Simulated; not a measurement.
# Charge state 0 of Li_Mg in Li6MgBr8 (Fm-3m), part 2 of 2

Aim: the structure, spin and electronic states of Li_Mg in Li6MgBr8 (Fm-3m) with charge 0. The model is a cell of 60 host atoms with 1 Mg taken out and 1 Li put in.

Plane-wave PAW DFT, PBEsol; relaxation and single points of a defect supercell.

So far: The starting structure; Relaxing the atoms, PBEsol; Relaxation.

## (4) Single point

Level of this step: plane-wave PAW DFT, PBEsol; single point of a neutral defect supercell on the structure relaxed with PBEsol.

Defect states can disperse in a cell of this size, so the energy is taken again at a 2×2×2 shifted mesh, on the relaxed structure. This run also reports how far each state near the gap is spread, and the spin density at the nuclei.

The sampling is now a 2×2×2 shifted mesh.

File q0_M1.point/input.yaml:

```yaml
crystal:
  checkpoint: "../q0_M1.relax_smeared.run"
  host: checkpoint
basis:
  ecutwfc: 420
  xc_grid: 2
hamiltonian:
  xc: pbesol
kpoints:
  mp_grid: { grid: [2, 2, 2], shift: [0.5, 0.5, 0.5] }
magnetization:
  spin_polarized: true
  initial_magnetization: 1
  spin_locking: { lock_magnetization: hard }
scf:
  occupations: { method: fermi_dirac, width: 0.01 }
  max_iter: 100
output:
  forces: true
  eigenvalues: true
  charged_corrections:
    epsilon: 3.52
    static_epsilon: 11.03
    defect_position: [0.5, 0.0, 0.5]
  eigenstates: { localisation: true }
  populations: true
  efg: {}
  band_densities: [{ bands: [v1, v1] }, { bands: [c1, c1] }]
  write_density: true
  write_potential: true
  volumetric_format: npy
  elf: true
checkpoint:
  read: "../q0_M1.relax_smeared.run"
  write: "../q0_M1.point.run"
  compress: false
  write_wavefunctions: false
  write_every: 100000
```

Started as:

```
$ dft run input.yaml --threads 4 --pin off --max-ram 7536MiB --backend cpu --events-out ev --progress --plain --runs-dir out
```

Numbers of over 12 decimals in the logs are rounded to 6 here.

Output:

```text
[...]
crystal.checkpoint: the structure is that of <dir>, a `relax` run, at its step 4: its result, under pbesol at a charge of 0 e; 60 atoms read, 0 with a starting moment; crystal.structure_sha256 for this input is
[...]
Crystal: 60 atoms, lattice volume = 1276.281 Å³
Basis set: ecut = 420 eV, 24885 PW (Γ), exchange–correlation on 150×150×150 points (8 copies of the dense FFT grid, shifted against one another)
Bands: 225, of which v1, the nominal top of the filled ones, is band 165 counted from 1 (164 counted from 0)
Symmetry: 1 space group operations
[...]
k-points: 4 of 8 (time reversal used)
[...]
Stability of the state it starts from, as read at its close in the collinear treatment: not read negative (Ritz values of 1 − χ₀K, real part plus size of imaginary part, from 1.0 to 1.2, by its mixing steps under no symmetry); [...]
[...]
SCF iter  13: F=-98468.678815 eV  HF=-98468.678815 eV  |F-HF|=7.57e-10  |Δ(HF+E_count)|=  2.91e-10  Δρ=1.82e-7 (↑7.26e-8 ↓1.82e-7)  dr2=1.13e-9  dr2_m=8.27e-11  M=1.000 μB ∫|m|=1.025 μB  ethr=1.92e-12  ⟨swp⟩=5.8  Hψ=6721  notcnv=0
SCF 1 converged in 13 iterations: F = -98468.678815 eV  dr2 = 1.13e-9
[...]
SCF converged after 13 iterations
[...]
Magnetization: 1.0000 μB (165.0000 up, 164.0000 down)
Absolute magnetization: 1.0211 μB (∫|ρ↑−ρ↓|, with the PAW one-centre terms)
[...]
Per-site moments (μB) at R_I (Å): [(0.000299588, 1.097688), (0.000123322, 1.114151), (0.000291892, 1.096095), [... 57 left out ...]
Free energy (F): -98468.678815 eV
[...]
Internal energy: -98468.659960 eV  (E = F + TS)
E sigma→0 (E₀):  -98468.669387 eV
Entropy (-TS):   -0.018855 eV (-0.314 meV/atom)
Fermi energy:    2.306641 (↑ 4.958080, ↓ 2.306641) eV
[...]
--- Forces (eV/Å), atoms counted from 1 ---
  atom   1  Li     0.00591654    -0.00189144     0.00423352
  atom   2  Li    -0.00181138    -0.00111752     0.00117411
  [... 8 atoms left out ...]
  atom  11  Li     0.00359049     0.00392276     0.00648881
  [... 1 atom left out ...]
  atom  13  Li    -0.00062705     0.00167782    -0.00055465
  [... 7 atoms left out ...]
  atom  21  Li     0.00170669    -0.00174166     0.00191020
  [... 5 atoms left out ...]
  atom  27  Li    -0.00258039     0.00425995     0.00070129
  [... 11 atoms left out ...]
  atom  39  Br    -0.01285931     0.00648203    -0.01683400
  [... 1 atom left out ...]
  atom  41  Br    -0.00446368     0.01145563     0.01500865
  [... 5 atoms left out ...]
  atom  47  Br     0.00363609    -0.01260429    -0.01701777
  [... 3 atoms left out ...]
  atom  51  Br     0.01431455     0.01034610    -0.00187694
  [... 3 atoms left out ...]
  atom  55  Br    -0.01553078    -0.01477932     0.00209941
  [... 4 atoms left out ...]
  atom  60  Br     0.01705772    -0.00674040     0.01315763
  max |Σ_I F_I| component: 2.76e-5 eV/Å
--- PAW observables at the nuclei: V_zz in 10²¹ V/m², potentials from the cell's mean, atoms counted from 1 ---
  [... 20 lines on atoms farther from the defect left out ...]
  atom  11  Li V_zz =    +0.009491   η = 0.6167   by run symmetry: allowed
            electrostatic potential = -165.800623 V   contact ρ = 92.811768 e/Å³   contact ρ_s (e/Å³): all electrons -0.001715, valence -0.001700
  [... 2 lines on atoms farther from the defect left out ...]
  atom  13  Li V_zz =    +0.008932   η = 0.6579   by run symmetry: allowed
[...]
atom  21  Li V_zz =    +0.009979   η = 0.5511   by run symmetry: allowed
[...]
atom  27  Li V_zz =    -0.003166   η = 0.7156   by run symmetry: allowed
[...]
atom  39  Br V_zz =    -2.465058   η = 0.2635   by run symmetry: allowed
[...]
atom  41  Br V_zz =    -2.547114   η = 0.1421   by run symmetry: allowed
[...]
atom  47  Br V_zz =    -3.082457   η = 0.1228   by run symmetry: allowed
[...]
atom  51  Br V_zz =    -2.991559   η = 0.1682   by run symmetry: allowed
[...]
atom  55  Br V_zz =    -2.553523   η = 0.0779   by run symmetry: allowed
[...]
atom  60  Br V_zz =    -3.264922   η = 0.2076   by run symmetry: allowed
[...]
--- Band table (eV; the first three rows and the last of 8) ---
[...]
[... further k-points left out ...]
--- Löwdin populations: 60 sites ---
  site symbol       q [e]    m [muB]
     0     Li      2.3917    -0.0006
     1     Li      2.3970    -0.0003
  [... 8 atoms left out ...]
    10     Li      2.3907    -0.0006
  [... 1 atom left out ...]
    12     Li      2.3908    -0.0007
  [... 7 atoms left out ...]
    20     Li      2.3909    -0.0007
  [... 5 atoms left out ...]
    26     Li      2.4035    -0.0016
  [... 11 atoms left out ...]
    38     Br      7.5032     0.0834
  [... 1 atom left out ...]
    40     Br      7.5048     0.0810
  [... 5 atoms left out ...]
    46     Br      7.5094     0.0740
  [... 3 atoms left out ...]
    50     Br      7.5088     0.0749
  [... 3 atoms left out ...]
    54     Br      7.5046     0.0813
  [... 4 atoms left out ...]
    59     Br      7.5099     0.0730
  spilling = 0.007148 (of n_electrons = 329.000000)
--- Band densities, each state counted as filled ---
  window                                       electrons  max residual (eV)  cut levels
  bands: [v1, v1]                    1.000000 + 1.000000             6.5e-9           1
  bands: [c1, c1]                    1.000000 + 1.000000             3.8e-5           0
```

The job ended after 5.6 min (4 threads of Arm Neoverse V1, shared host; peak memory 5.4 GiB; 21 min of CPU time).

Under PBEsol at a 2×2×2 shifted mesh the largest force component on this structure is 0.02 eV/Å.

States next to the filling edge at the first k-point, on the run's own zero (eigenstates.tsv). The participation number counts the atoms that a state is spread over, of 60; bands count from 0.

```tsv
spin	band	energy (eV)	occupation	participation	largest share on	share
down	159	2.069	1.00	18.4	Br39	0.13
down	160	2.151	1.00	32.7	Br35	0.04
down	161	2.283	0.92	14.5	Br60	0.16
down	162	2.285	0.90	13.9	Br47	0.13
down	163	2.305	0.54	23.3	Br39	0.12
down	164	2.306	0.51	24.5	Br55	0.09
down	165	7.652	0.00	34.2	Mg26	0.07
down	166	8.046	0.00	57.1	Li9	0.02
down	167	8.183	0.00	42.2	Mg26	0.06
down	168	8.472	0.00	10.7	Mg26	0.23
down	169	8.473	0.00	10.7	Mg25	0.25
up	159	2.038	1.00	29.6	Br39	0.06
up	160	2.128	1.00	32.5	Br35	0.04
up	161	2.228	1.00	16.0	Br55	0.14
up	162	2.228	1.00	16.1	Br39	0.12
up	163	2.264	1.00	29.6	Br60	0.08
up	164	2.264	1.00	29.3	Br47	0.07
up	165	7.646	0.00	34.2	Mg26	0.07
up	166	8.043	0.00	57.2	Li9	0.02
up	167	8.177	0.00	42.3	Mg26	0.06
up	168	8.465	0.00	10.7	Mg26	0.23
up	169	8.466	0.00	10.7	Mg25	0.25
```

Löwdin populations of the atoms near the centre, and their excess over far atoms of the same element, which can also hold differences between inequivalent host sites (the log counts sites from 0):

```tsv
atom	distance from the centre (Å)	electrons	excess
Li27	0.02	2.403	0.007
Br39	2.68	7.503	-0.039
Br41	2.68	7.505	-0.038
Br55	2.69	7.505	-0.038
Br60	2.69	7.510	-0.033
Br51	2.69	7.509	-0.034
Br47	2.69	7.509	-0.033
Li13	3.75	2.391	-0.006
```

The largest moments in the atoms' spheres: Br39 0.06, Br55 0.06, Br41 0.06, Br51 0.05, Br47 0.05, Br60 0.05 μB.

Isotropic hyperfine couplings from the contact spin densities (Fermi contact term with core polarisation, no dipolar part), the largest:

```tsv
atom	isotope	distance from the centre (Å)	contact spin density (e/Å³)	A (MHz)
Br39	79Br	2.68	-0.0157	-2.6
Br41	79Br	2.68	-0.0154	-2.6
Br55	79Br	2.69	-0.0153	-2.5
Br47	79Br	2.69	-0.0148	-2.5
Br60	79Br	2.69	-0.0148	-2.5
Br51	79Br	2.69	-0.0147	-2.5
Br31	79Br	4.72	-0.00851	-1.4
Br33	79Br	4.69	-0.00845	-1.4
Br29	79Br	4.70	-0.00843	-1.4
Br34	79Br	4.72	-0.00843	-1.4
```

Spin density in the ac plane at fractional y = 0.000, through the centre, with atoms of Li and Mg and Br within 0.45 Å of it.

Values in units of 1e-2 e/Å³, 13 rows by 16 columns, each cell a mean:
```
0.0 0.0 0.2 0.4 0.5 0.2 0.0 0.0 0.0 0.0 0.1 0.4 0.5 0.3 0.0 0.0
0.1 0.0 0.0 0.1 0.1 0.0 0.1 0.4 0.5 0.1 0.0 0.1 0.2 0.1 0.0 0.1
0.4 0.3 0.0 0.0 0.0 0.0 0.3 1.5 1.7 0.5 0.0 0.0 0.0 0.0 0.2 0.5
0.4 0.4 0.0 0.0 0.0 0.0 0.2 1.0 1.2 0.5 0.0 0.0 0.0 0.0 0.2 0.4
0.1 0.0 0.0 0.1 0.0 0.0 0.1 0.8 1.2 0.3 0.0 0.1 0.1 0.0 0.0 0.1
0.0 0.0 0.5 1.0 0.6 0.6 0.1 0.1 0.1 0.1 0.5 0.9 0.6 0.6 0.1 0.0
0.0 0.1 1.0 1.8 0.9 1.8 0.3 0.0 0.0 0.1 1.0 1.5 1.0 1.4 0.2 0.0
0.0 0.0 0.2 0.5 0.5 0.5 0.1 0.1 0.1 0.1 0.2 0.4 0.5 0.4 0.0 0.0
0.2 0.1 0.0 0.0 0.0 0.0 0.2 1.2 1.4 0.3 0.0 0.0 0.0 0.0 0.0 0.2
0.3 0.4 0.1 0.0 0.0 0.0 0.3 0.8 0.7 0.4 0.0 0.0 0.0 0.0 0.3 0.5
0.4 0.3 0.0 0.0 0.0 0.0 0.2 1.2 1.7 0.5 0.0 0.0 0.0 0.0 0.1 0.4
0.1 0.0 0.0 0.2 0.2 0.0 0.0 0.2 0.2 0.1 0.0 0.2 0.3 0.1 0.0 0.0
0.0 0.0 0.2 0.5 0.4 0.2 0.0 0.0 0.0 0.0 0.1 0.5 0.4 0.3 0.0 0.0
```
Columns run along a (10.8 Å), rows up along c (10.8 Å). Atoms in or near the plane, at fractional coordinates: Li at (0.25, 0.25), Li at (0.75, 0.75), Li at (0.26, 0.74), Li at (0.74, 0.26), Mg at (0.00, 0.00), Li at (0.50, 0.50), Br at (0.25, 0.50), Br at (0.76, 0.00), Br at (0.25, 0.00), Br at (0.75, 0.50), Br at (0.00, 0.75), Br at (0.50, 0.25), Br at (0.00, 0.24), Br at (0.50, 0.75).

Valence density in the ac plane at fractional y = 0.000, through the centre, with atoms of Li and Mg and Br within 0.45 Å of it. It is the smooth field of the valence electrons, not physical close to the nuclei.

Ten steps, logarithmic in the rise over the least value, from '0' (0 e/Å³) to '9' (22 e/Å³), each cell a mean:
```
861123323320000000013333321137
210012333210000000002333211002
110001111100000000000111100011
321000000000012221000000000122
333100022000233332100121001233
133200366201233233200476101232
333100266201233233100465101233
332100011000123332100010000123
110000011000011211000011000001
000001222110000000001222110000
000012333321002310012333320000
000013322331016740023312321000
000013333321015630013333321000
000012333210000100012333210000
000000111100001110001111100000
211000000000122221000000000012
332100132001233332100232000133
233200376301232133201576101233
233200255101233333100354001233
332100000000123332100000000133
211000010000011110000011000012
110001222100000000001222210001
531112333310000000012333321014
972123313321000000013322331148
```
Columns run along a (10.8 Å), rows up along c (10.8 Å). Atoms in or near the plane, at fractional coordinates: Li at (0.25, 0.25), Li at (0.75, 0.75), Li at (0.26, 0.74), Li at (0.74, 0.26), Mg at (0.00, 0.00), Li at (0.50, 0.50), Br at (0.25, 0.50), Br at (0.76, 0.00), Br at (0.25, 0.00), Br at (0.75, 0.50), Br at (0.00, 0.75), Br at (0.50, 0.25), Br at (0.00, 0.24), Br at (0.50, 0.75).

Electrostatic potential energy in the ac plane at fractional y = 0.000, through the centre, with atoms of Li and Mg and Br within 0.45 Å of it. With pseudopotentials it is smooth inside the atoms' cores, unlike the true potential.

Ten even steps from '_' (-72 eV) to '@' (9 eV), each cell a mean:
```
..==##@@@@**..__..++%%@@@@@@@@@@@@@@@@@@##--____--%%@@%%**::
##%%%%@@@@%%**++**%%@@@@@@@@@@@@@@@@@@@@@@##++++##@@@@@@%%##
@@@@@@@@@@@@@@@@@@@@@@@@@@@@@@@@@@@@@@@@@@@@@@@@@@@@@@@@@@@@
%%%%@@@@@@@@@@@@@@@@@@@@@@@@%%%%@@@@@@@@@@@@@@@@@@@@@@@@@@%%
..==##@@@@@@%%####%%@@@@@@##----++%%@@@@@@%%##%%@@@@@@@@**::
__..**@@@@@@##++++##@@@@%%--____..**@@@@%%**++++%%@@@@%%--__
__::##@@@@@@##++++##@@@@%%==____..**@@@@%%**++**%%@@@@%%++..
**##@@@@@@@@@@%%%%@@@@@@@@%%**++**%%@@@@@@%%%%%%@@@@@@@@%%##
@@@@@@@@@@@@@@@@@@@@@@@@@@@@@@@@@@@@@@@@@@@@@@@@@@@@@@@@@@@@
@@@@@@@@@@@@@@%%%%@@@@@@@@@@@@@@@@@@@@@@@@@@%%%%@@@@@@@@@@@@
@@@@@@@@@@%%++::--**@@@@@@@@####%%@@@@@@%%==::--**@@@@@@@@@@
@@@@@@@@@@##..____--%%@@@@%%++++**%%@@@@**..____--%%@@@@@@@@
@@@@@@@@@@##::____--%%@@@@%%**++##@@@@@@**::____==%%@@@@@@@@
@@@@@@@@@@@@##++++%%@@@@@@@@%%%%@@@@@@@@@@##++**%%@@@@@@@@@@
@@@@@@@@@@@@@@@@@@@@@@@@@@@@@@@@@@@@@@@@@@@@@@@@@@@@@@@@@@@@
%%@@@@@@@@@@@@@@@@@@@@@@@@@@%%%%%%@@@@@@@@@@@@@@@@@@@@@@@@@@
--++%%@@@@@@%%####%%@@@@@@**--::==%%@@@@@@%%####%%@@@@@@##==
__..**@@@@@@**==++##@@@@%%--____..**@@@@%%**==++%%@@@@%%--__
__..**@@@@@@##****%%@@@@%%==..__::##@@@@%%##****%%@@@@%%==__
==**%%@@@@@@@@%%%%@@@@@@@@%%**++##@@@@@@@@@@%%%%@@@@@@@@##++
%%@@@@@@@@@@@@@@@@@@@@@@@@@@@@@@@@@@@@@@@@@@@@@@@@@@@@@@@@@@
%%%%@@@@@@@@%%%%%%@@@@@@@@@@@@@@@@@@@@@@@@@@%%%%@@@@@@@@@@%%
==**%%@@@@%%==::--##@@@@@@@@@@@@@@@@@@@@%%++::--**%%@@@@##++
__--##%%%%++______==%%@@@@@@@@@@@@@@@@@@##::____::##@@%%**..
```
Columns run along a (10.8 Å; values clipped at the 3rd and 97th percentile), rows up along c (10.8 Å). Atoms in or near the plane, at fractional coordinates: Li at (0.25, 0.25), Li at (0.75, 0.75), Li at (0.26, 0.74), Li at (0.74, 0.26), Mg at (0.00, 0.00), Li at (0.50, 0.50), Br at (0.25, 0.50), Br at (0.76, 0.00), Br at (0.25, 0.00), Br at (0.75, 0.50), Br at (0.00, 0.75), Br at (0.50, 0.25), Br at (0.00, 0.24), Br at (0.50, 0.75).

## (5) A faulty input

The same state is set up once more, with less care.

File q0_M1.try0/input.yaml:

```yaml
crystal:
  lattice:
    - [10.84714592, 0.0, 0.0]
    - [0.0, 10.84714592, 0.0]
    - [0.0, 0.0, 10.84714592]
  atoms:
    - { symbol: Li, position: [0.25386745, -0.00055343, 0.25339338] }
    - { symbol: Li, position: [0.25148203, 0.49980158, 0.748736] }
[... 8 atom lines left out ...]
    - { symbol: Li, position: [0.49989592, 0.24399438, 0.25421266] }
    - { symbol: Li, position: [0.50072836, 0.75442852, 0.74440561] }
    - { symbol: Li, position: [0.25577336, -0.00039778, 0.74448882] }
[... 1 atom line left out ...]
    - { symbol: Li, position: [0.74496201, -0.00047789, 0.25509579] }
[... 5 atom lines left out ...]
    - { symbol: Li, position: [0.25532518, 0.24463382, 0.49954549] }
[... 5 atom lines left out ...]
    - { symbol: Li, position: [0.50090834, -0.00125693, 0.49939653] }
[... 11 atom lines left out ...]
    - { symbol: Br, position: [0.5010551, 0.24686198, 0.50068549] }
[... 1 atom line left out ...]
    - { symbol: Br, position: [0.25271287, -0.00103064, 0.49871398] }
[... 5 atom lines left out ...]
    - { symbol: Br, position: [0.74817002, 0.00018674, 0.5008142] }
[... 3 atom lines left out ...]
    - { symbol: Br, position: [0.49921402, -0.00097797, 0.25183802] }
[... 3 atom lines left out ...]
    - { symbol: Br, position: [0.50138287, 0.00053538, 0.74756282] }
[... 4 atom lines left out ...]
    - { symbol: Br, position: [0.49934015, 0.75201873, 0.49913543] }
  host:
    repeats: [1, 1, 1]
    atoms:
      - { symbol: Li, position: [0.25, 0.0, 0.25] }
      - { symbol: Li, position: [0.25, 0.5, 0.75] }
      # ... 58 more atoms of the perfect host
basis:
  ecutwfc: 30
  xc_grid: 2
hamiltonian:
  xc: pbesol
kpoints:
  mp_grid: { grid: [1, 1, 1], shift: [0.25, 0.25, 0.25] }
magnetization:
  spin_polarized: true
  initial_magnetization: 1
  spin_locking: { lock_magnetization: hard }
scf:
  occupations: { method: fermi_dirac, width: 0.01 }
  max_iter: 80
output:
  forces: true
  eigenvalues: true
  charged_corrections:
    epsilon: 3.52
    static_epsilon: 11.03
    defect_position: [0.5, 0.0, 0.5]
```

Output:

```text
[...]
Warning: basis.ecutwfc = 30 eV is below the records' recommended 420 eV, and the density's cutoff is lower with it unless basis.ecutrho_ratio is high enough to keep the records' density cutoff: compare with a run at a higher cutoff
[...]
Crystal: 60 atoms, lattice volume = 1276.281 Å³
Basis set: ecut = 30 eV, 461 PW (Γ), exchange–correlation on 40×40×40 points (8 copies of the dense FFT grid, shifted against one another)
Bands: 225, of which v1, the nominal top of the filled ones, is band 165 counted from 1 (164 counted from 0)
Symmetry: 1 space group operations
[...]
k-points: 1
[...]
Starting moments: Σ|m| = 1 μB on 60 of 60 sites
[...]
SCF iter   1: F=—  HF=-95099.111475 eV  |F-HF|=—  |Δ(HF+E_count)|=         —  Δρ=1.96e-1 (↑1.96e-1 ↓1.94e-1)  dr2=2.06e3  dr2_m=1.39e-2  M=1.000 μB ∫|m|=1.000 μB  β_m=0.30  ethr=3.10e-3  ⟨swp⟩=1.0  Hψ=960  notcnv=0
[...]
SCF iter  19: F=-93205.362183 eV  HF=-93205.362183 eV  |F-HF|=7.57e-10  |Δ(HF+E_count)|=   2.79e-9  Δρ=1.43e-7 (↑1.22e-7 ↓1.43e-7)  dr2=2.98e-10  dr2_m=1.79e-10  M=1.000 μB ∫|m|=1.031 μB  ethr=1.00e-12  ⟨swp⟩=2.0  Hψ=641  notcnv=0
SCF 1 converged in 19 iterations: F = -93205.362183 eV  dr2 = 2.98e-10
[...]
SCF converged after 19 iterations
[...]
Magnetization: 1.0000 μB (165.0000 up, 164.0000 down)
Absolute magnetization: 1.0278 μB (∫|ρ↑−ρ↓|, with the PAW one-centre terms)
[...]
Per-site moments (μB) at R_I (Å): [(0.000361623, 1.097688), (0.00104908, 1.114151), (0.000358875, 1.096095), [... 57 left out ...]
Free energy (F): -93205.362183 eV
[...]
Internal energy: -93205.362183 eV  (E = F + TS)
E sigma→0 (E₀):  -93205.362183 eV
Entropy (-TS):   -0.000000 eV (-0.000 meV/atom)
Fermi energy:    7.859144 (↑ 8.885960, ↓ 7.763393) eV
[...]
--- Forces (eV/Å), atoms counted from 1 ---
  atom   1  Li    -0.26788688     0.12265323    -0.26175935
  atom   2  Li    -0.14593277    -0.00381633     0.14429909
  [... 8 atoms left out ...]
  atom  11  Li     0.00713476     0.45993179    -0.38093630
  [... 1 atom left out ...]
  atom  13  Li    -0.44824584     0.00958518     0.43509059
  [... 7 atoms left out ...]
  atom  21  Li    -0.42349296     0.41952278     0.01518393
  [... 5 atoms left out ...]
  atom  27  Li    -0.06840021     0.08606694     0.03581203
  [... 11 atoms left out ...]
  atom  39  Br    -0.58976021     0.10930450    -0.40924611
  [... 1 atom left out ...]
  atom  41  Br     0.12684113     0.54728839     0.69287217
  [... 5 atoms left out ...]
  atom  47  Br    -0.52489675    -0.22284549    -0.61068462
  [... 3 atoms left out ...]
  atom  51  Br     0.54535064     0.62169493     0.56680575
  [... 3 atoms left out ...]
  atom  55  Br    -0.78021540    -0.37914663    -0.25159683
  [... 4 atoms left out ...]
  atom  60  Br     0.46578507     0.45046013     0.58396002
  max |Σ_I F_I| component: 5.61e0 eV/Å
--- Band table (eV) ---
[...]
```

The job ended after 5.5 s (4 threads; peak memory 0.43 GiB; 19 s of CPU time).

The run finished. A setting was moved off its sound value on purpose, so it serves as a test and not as the result.

The fault put into the input: a cutoff far too low.

What was changed: basis.ecutwfc = 30 (was 420).

## (6) Results

```json
{
 "charge": "0",
 "total moment": "1.00 μB, locked in the input",
 "energy gained in the first finished relaxation of this state as set up": "0.21 eV, from the randomly displaced start",
 "largest displacement from the ideal sites": "0.08 Å",
 "neighbours of Li27": "Br 2.68, Br 2.68, Br 2.69, Br 2.69, Br 2.69, Br 2.69 Å",
 "move of Li27 off its site": "0.01 Å",
 "states at the filling edge": "filled in part",
 "largest moment in an atom's sphere": "0.06 μB on Br39; 2 others come within a tenth of that"
}
```

**Reading.** At charge 0 the cell relaxes by 0.21 eV from its start (a figure that depends in part on that start) in its first finished relaxation; after the last one (PBEsol) atoms stand up to 0.08 Å from the ideal sites. place-levels (PBEsol) holds charge 0 at 1 μB, and puts (0/−1) at 0.23 eV above the valence top, with a gap of 4.68 eV. The energy fell by 0.211 eV from the randomly displaced start; against the sites as typed, Li13 ends farthest off, by 0.08 Å, once the mean shift is taken out. Under PBEsol at a 2×2×2 shifted mesh, some levels at the filling edge are filled in part, under a smearing of 0.01 eV. Fixed occupations did not converge here, and a width of 0.01 eV did. Keep in mind: PBEsol makes the gap too small and tends to spread out bound carriers.

[Logs are printed without paths, hosts, clocks, repeated set-up lines and the standing remarks that a program may print on its own settings, such as how far it seeks lower states.]

[Hosts, paths, dates, database ids (printed as entryN), source tags and the programs' standing remarks are cut or masked in the printed files.]

[A defect's name tells the site on which it was built; relaxed atoms can leave that site.]

[For some hosts the program warned that the k-mesh of the response run may be too coarse for force constants and the static dielectric constant; such warnings are not shown here.]
